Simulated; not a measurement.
# Charge state +1 of Tl_Al in AlN (F-43m), part 2 of 2

One charge state (+1) of a substitutional impurity in AlN (F-43m), run in a cell of 54 host atoms with 1 Al taken out and 1 Tl put in.

Plane-wave PAW DFT, r2SCAN; relaxation and single points of a defect supercell at fixed charge in a uniform background.

So far: The structure; Geometry, r2SCAN.

### 3. Levels and charges at this geometry

Level of this step: plane-wave PAW DFT, r2SCAN; single point of a charged defect supercell on the structure relaxed with r2SCAN; PAW set soft_1.

The relaxed structure is kept and the sampling changed to a 2×2×2 shifted mesh. This run also reports how far each state near the gap is spread, and the spin density at the nuclei.

The sampling is now a 2×2×2 shifted mesh.

qp1_M3.point/input.yaml

```yaml
crystal:
  checkpoint: "../qp1_M3.relax.run"
  host: checkpoint
total_charge: 1
basis:
  ecutwfc: 500
  xc_grid: 2
hamiltonian:
  xc: r2scan
  pseudopotentials: { kind: paw, paw: { folder: soft_1 } }
kpoints:
  mp_grid: { grid: [2, 2, 2], shift: [0.5, 0.5, 0.5] }
magnetization:
  spin_polarized: true
  initial_magnetization: 3
  spin_locking: { lock_magnetization: hard }
scf:
  occupations: { method: fermi_dirac, width: 0.01 }
  max_iter: 80
output:
  forces: true
  eigenvalues: true
  charged_corrections:
    epsilon: 4.64
    static_epsilon: 8.51
    defect_position: [0.333333, 0.666667, 0.666667]
  eigenstates: { localisation: true }
  populations: true
  efg: {}
checkpoint:
  read: "../qp1_M3.relax.run"
  write: "../qp1_M3.point.run"
  compress: false
  write_wavefunctions: false
  write_every: 100000
```

Command:

```console
$ dft run input.yaml --threads 4 --pin off --max-ram 7536MiB --backend cpu --events-out ev --progress --plain --runs-dir out
```

Numbers of over 12 decimals in the logs are rounded to 6 here.

The program printed:

```text
[...]
crystal.checkpoint: the structure is that of <dir>, a `relax` run, at its step 8: its result, under r2scan at a charge of 1 e; 54 atoms read, 0 with a starting moment; crystal.structure_sha256 for this input is
Tl: output.efg is read without spin–orbit coupling, which moves field gradients at and beside such atoms by some per cent and up to a factor of two; PAW files take it under magnetization.noncollinear and magnetization.spin_orbit
[...]
Crystal: 54 atoms, lattice volume = 563.102 Å³
Basis set: ecut = 500 eV, 14331 PW (Γ), exchange–correlation on 144×144×144 points (8 copies of the dense FFT grid, shifted against one another)
Bands: 168, of which v1, the nominal top of the filled ones, is band 113 counted from 1 (112 counted from 0)
Symmetry: 1 space group operations
[...]
k-points: 4 of 8 (time reversal used)
[...]
Stability of the state it starts from, as read at its close in the collinear treatment: not read, because the mixer in use, unlike msr1, does not test its closes by its own steps (another_mixer); its run was given moments
Starting moments: Σ|m| = 3 μB on 54 of 54 sites; this step starts from the density that it was given
[...]
SCF iter  12: F=-35985.651602 eV  HF=-35985.651602 eV  |F-HF|=6.36e-9  |Δ(HF+E_count)|=   4.62e-8  Δρ=1.31e-6 (↑1.31e-6 ↓1.27e-6)  dr2=2.30e-8  dr2_τ=3.65e-10  dr2_m=5.98e-10  M=3.000 μB ∫|m|=3.220 μB  ethr=4.44e-11  ⟨swp⟩=17.0  Hψ=7845  notcnv=0
SCF 1 converged in 12 iterations: F = -35985.651602 eV  dr2 = 2.30e-8
[...]
this state was not tested for a lower state beside it, because the mixer in use, unlike msr1, does not test its closes by its own steps (another_mixer; see scf.mixing.algorithm and scf.lower_state_search)
SCF converged after 12 iterations
Magnetization: 3.0000 μB (114.0000 up, 111.0000 down)
Absolute magnetization: 3.2224 μB (∫|ρ↑−ρ↓|, with the PAW one-centre terms)
[...]
Per-site moments (μB) at R_I (Å): [(-3.0037385459382556e-5, 0.779744), (0.000656657, 0.778393), (4.2704629279268454e-5, 0.778337), [... 51 left out ...]
Free energy (F): -35985.651602 eV
[...]
Internal energy: -35985.651602 eV  (E = F + TS)
E sigma→0 (E₀):  -35985.651602 eV
Fermi energy:    8.847460 (↑ 10.782978, ↓ 7.423765) eV
[...]
--- Forces (eV/Å), atoms counted from 1 ---
  atom   1  Al     0.06943959    -0.00005455     0.00008518
  atom   2  N     -0.10926536    -0.05754152    -0.05759607
  [... 14 atoms left out ...]
  atom  17  Al     0.04274370     0.17937159     0.18124527
  atom  18  N     -0.10492793     0.11724386     0.11894441
  [... 4 atoms left out ...]
  atom  23  Al     0.13809203    -0.46875989     0.13733968
  [... 6 atoms left out ...]
  atom  30  N      0.11798624    -0.11126004     0.12272799
  atom  31  Al     0.14089404     0.13724730    -0.46795489
  [... 1 atom left out ...]
  atom  33  Al     0.17917041     0.17700363     0.04145324
  atom  34  N      0.11870984     0.12014318    -0.10975315
  atom  35  Tl    -0.43946447    -0.44792083    -0.44292152
  atom  36  N      0.43414294     0.43174378     0.43427469
  [... 16 atoms left out ...]
  atom  53  Al    -0.46412032     0.13897084     0.13941634
  [... 1 atom left out ...]
  max |Σ_I F_I| component: 3.45e-2 eV/Å
--- PAW observables at the nuclei: V_zz in 10²¹ V/m², potentials from the cell's mean, atoms counted from 1 ---
  [... 32 lines on atoms farther from the defect left out ...]
  atom  17  Al V_zz =    +1.159674   η = 0.9553   by run symmetry: allowed
            electrostatic potential = -1231.625156 V   contact ρ = 10108.219572 e/Å³   contact ρ_s (e/Å³): all electrons -0.142188, valence -0.137432
  atom  18  N  V_zz =    +5.992318   η = 0.0202   by run symmetry: allowed
[...]
atom  23  Al V_zz =    -0.784026   η = 0.1702   by run symmetry: allowed
[...]
atom  30  N  V_zz =    +5.993146   η = 0.0197   by run symmetry: allowed
[...]
atom  31  Al V_zz =    -0.784423   η = 0.1701   by run symmetry: allowed
[...]
atom  33  Al V_zz =    +1.163058   η = 0.9569   by run symmetry: allowed
[...]
atom  34  N  V_zz =    +5.995162   η = 0.0199   by run symmetry: allowed
[...]
atom  35  Tl V_zz =   -23.815732   η = 0.0049   by run symmetry: allowed
[...]
atom  36  N  V_zz =    +4.415140   η = 0.0004   by run symmetry: allowed
[...]
atom  53  Al V_zz =    -0.782805   η = 0.1643   by run symmetry: allowed
[...]
--- Charged-cell corrections in eV (Makov–Payne, q = +1.000 e, ε = 4.640 of the electrons, 8.510 with the ions) ---
[...]
E_corr1          = +0.542727  (monopole, q²α_M/2εL)
  F Makov-Payne    = n/a  (the rows are of the electrons' constant alone; dft place-levels tells what screens the charge)
[...]
--- Band table (eV; the first three rows and the last of 8) ---
[...]
[... further k-points left out ...]
--- Löwdin populations: 54 sites ---
  site symbol       q [e]    m [muB]
     0     Al      1.8733    -0.0000
     1      N      6.0385     0.0011
  [... 14 atoms left out ...]
    16     Al      1.8748    -0.0109
    17      N      5.8426     0.5934
  [... 4 atoms left out ...]
    22     Al      1.8737    -0.0075
  [... 6 atoms left out ...]
    29      N      5.8422     0.5960
    30     Al      1.8737    -0.0075
  [... 1 atom left out ...]
    32     Al      1.8749    -0.0109
    33      N      5.8422     0.5956
    34     Tl     12.3743     0.3470
    35      N      5.9236     0.3366
  [... 16 atoms left out ...]
    52     Al      1.8737    -0.0075
  [... 1 atom left out ...]
  spilling = 0.007562 (of n_electrons = 225.000000)
```

Elapsed: 2.3 min, on 4 threads of Intel Xeon Platinum 8259CL at 2.50GHz (Skylake/Cascade Lake), shared host; peak memory 3.1 GiB; 8.1 min of CPU time.

Under r2SCAN at a 2×2×2 shifted mesh the largest force component on this structure is 0.47 eV/Å, so it isn't at rest in these settings.

States next to the filling edge at the first k-point, on the run's own zero (eigenstates.tsv). The participation number counts the atoms that a state is spread over, of 54; bands count from 0.

| spin | band | energy (eV) | occupation | participation | largest share on | share |
| --- | --- | --- | --- | --- | --- | --- |
| down | 105 | 6.775 | 1.00 | 26.8 | N54 | 0.10 |
| down | 106 | 6.775 | 1.00 | 26.7 | N24 | 0.09 |
| down | 107 | 6.912 | 1.00 | 13.3 | N42 | 0.14 |
| down | 108 | 6.928 | 1.00 | 27.2 | N38 | 0.07 |
| down | 109 | 6.929 | 1.00 | 27.2 | N38 | 0.07 |
| down | 110 | 7.260 | 1.00 | 6.6 | N36 | 0.34 |
| down | 111 | 8.197 | 0.00 | 6.3 | N18 | 0.33 |
| down | 112 | 8.200 | 0.00 | 6.3 | N30 | 0.26 |
| down | 113 | 11.329 | 0.00 | 9.1 | Tl35 | 0.20 |
| down | 114 | 12.192 | 0.00 | 49.2 | Al9 | 0.03 |
| down | 115 | 12.320 | 0.00 | 47.8 | Al9 | 0.04 |
| up | 108 | 6.663 | 1.00 | 28.7 | N16 | 0.07 |
| up | 109 | 6.843 | 1.00 | 24.7 | N10 | 0.07 |
| up | 110 | 6.843 | 1.00 | 24.6 | N10 | 0.07 |
| up | 111 | 7.028 | 1.00 | 16.1 | N18 | 0.14 |
| up | 112 | 7.029 | 1.00 | 16.1 | N20 | 0.14 |
| up | 113 | 9.835 | 1.00 | 6.5 | Tl35 | 0.29 |
| up | 114 | 12.105 | 0.00 | 47.5 | Tl35 | 0.05 |
| up | 115 | 12.250 | 0.00 | 46.4 | Tl35 | 0.05 |
| up | 116 | 12.251 | 0.00 | 46.4 | Tl35 | 0.05 |
| up | 117 | 12.438 | 0.00 | 46.7 | Tl35 | 0.06 |
| up | 118 | 12.817 | 0.00 | 32.4 | Tl35 | 0.10 |

Under r2SCAN at the first k-point of a 2×2×2 shifted mesh, the highest filled state is spin up, spread over 6 of 54 atoms, and the lowest empty one, 1.64 eV below it, is spin down, spread over 6 of 54 atoms.

Valence electrons by atom (Löwdin), nearest atoms first, with the excess over far atoms of the same element, which can also hold differences between inequivalent host sites (the log counts sites from 0):

```
atom  distance from the centre (Å)  electrons  excess
Tl35                          0.03     12.374       -
 N36                          2.14      5.924  -0.106
 N18                          2.32      5.843  -0.187
 N34                          2.32      5.842  -0.188
 N30                          2.32      5.842  -0.188
Al23                          3.13      1.874   0.004
Al31                          3.13      1.874   0.004
Al53                          3.13      1.874   0.004
```

The largest moments in the atoms' spheres: N30 0.44, N34 0.44, N18 0.43, N36 0.25, Tl35 0.12, N20 0.10 μB.

Isotropic hyperfine couplings from the contact spin densities (Fermi contact term with core polarisation, no dipolar part), the largest:

| atom | isotope | distance from the centre (Å) | contact spin density (e/Å³) | A (MHz) |
| --- | --- | --- | --- | --- |
| Tl35 | 205Tl | 0.03 | 151 | 19560.2 |
| N30 | 14N | 2.32 | 1.39 | 22.2 |
| N34 | 14N | 2.32 | 1.39 | 22.2 |
| N18 | 14N | 2.32 | 1.38 | 22.1 |
| N36 | 14N | 2.14 | 0.953 | 15.2 |
| Al29 | 27Al | 3.15 | -0.143 | -8.2 |
| Al33 | 27Al | 3.15 | -0.143 | -8.2 |
| Al17 | 27Al | 3.15 | -0.142 | -8.2 |
| Al47 | 27Al | 3.16 | -0.141 | -8.1 |
| Al51 | 27Al | 3.16 | -0.141 | -8.1 |

From the caveats of place-levels on the r2SCAN run of this state at a 2×2×2 shifted mesh, each cut to its opening words:

- charge +1 (3 μB): it parts from the run at its places by a charge that spreads by about 1.5 Å along one vector (1.3 Å or more is wide), by its potential at epsilon 4.64, taken [...]
- charge +1 (3 μB): the host's ions (past the first shell or, of a walk that freed a part, those that it held) aren't shown at rest: they stand up to 0.083 Å off their sites, 2.30 [...]
- charge +1 (3 μB): its moments are held at its close (magnetization.spin_locking), by a field of 1.250 eV a Bohr magneton, and its energy and levels are of the state that this [...]
- charge +1 (3 μB): flagged: stability check not made

### 4. Summary of results

* charge: +1
* total moment: 3.00 μB, locked in the input
* energy over the lowest state of this charge, uncorrected: 3.39 eV
* energy gained in the first finished relaxation of this state as set up: 7.25 eV, from the randomly displaced start
* largest displacement from the ideal sites: 0.43 Å
* neighbours of Tl35: N 2.17, N 2.31, N 2.31, N 2.31, Al 3.13, Al 3.13, Al 3.13, Al 3.15, Al 3.15, Al 3.15, Al 3.16, Al 3.16, Al 3.16, Al 3.16 Å
* move of Tl35 off its site: 0.04 Å
* highest filled state at the first k-point: spin up, spread over 6 of 54 atoms
* lowest empty state at the first k-point: 1.64 eV below it, spin down, spread over 6 of 54 atoms
* largest moment in an atom's sphere: 0.44 μB on N30; 2 others come within a tenth of that

In words: At charge +1 the cell relaxes by 7.25 eV from its start (a figure that depends in part on that start) in its first finished relaxation; after the last one (r2SCAN) atoms stand up to 0.43 Å from the ideal sites; at the first k-point the highest filled state is spread over 6 of 54 atoms and the lowest empty one lies 1.64 eV below it. place-levels (r2SCAN) holds charge +1 at 1 μB (lowest) and 3 μB (3.38 eV over the lowest), and puts (+1/0) at -0.01 eV above the valence top, with a gap of 3.92 eV. Another run of this charge, with another spin or start, lies 3.39 eV lower under r2SCAN at a 2×2×2 shifted mesh, so this is not the ground state. The energy fell by 7.249 eV from the randomly displaced start; against the sites as typed, N30 ends farthest off, by 0.43 Å, once the mean shift is taken out. Keep in mind: r2SCAN makes the gap too small and tends to spread out bound carriers; spin–orbit coupling, which can matter with heavy atoms, is left out; force components of up to 0.47 eV/Å remain in a run at the final settings.

[Logs are printed without paths, hosts, clocks, repeated set-up lines and the standing remarks that a program may print on its own settings, such as how far it seeks lower states.]

[Hosts, paths, dates, database ids (printed as entryN), source tags and the programs' standing remarks are cut or masked in the printed files.]

[A defect's name tells the site on which it was built; relaxed atoms can leave that site.]

[For some hosts the program warned that the k-mesh of the response run may be too coarse for force constants and the static dielectric constant; such warnings are not shown here.]
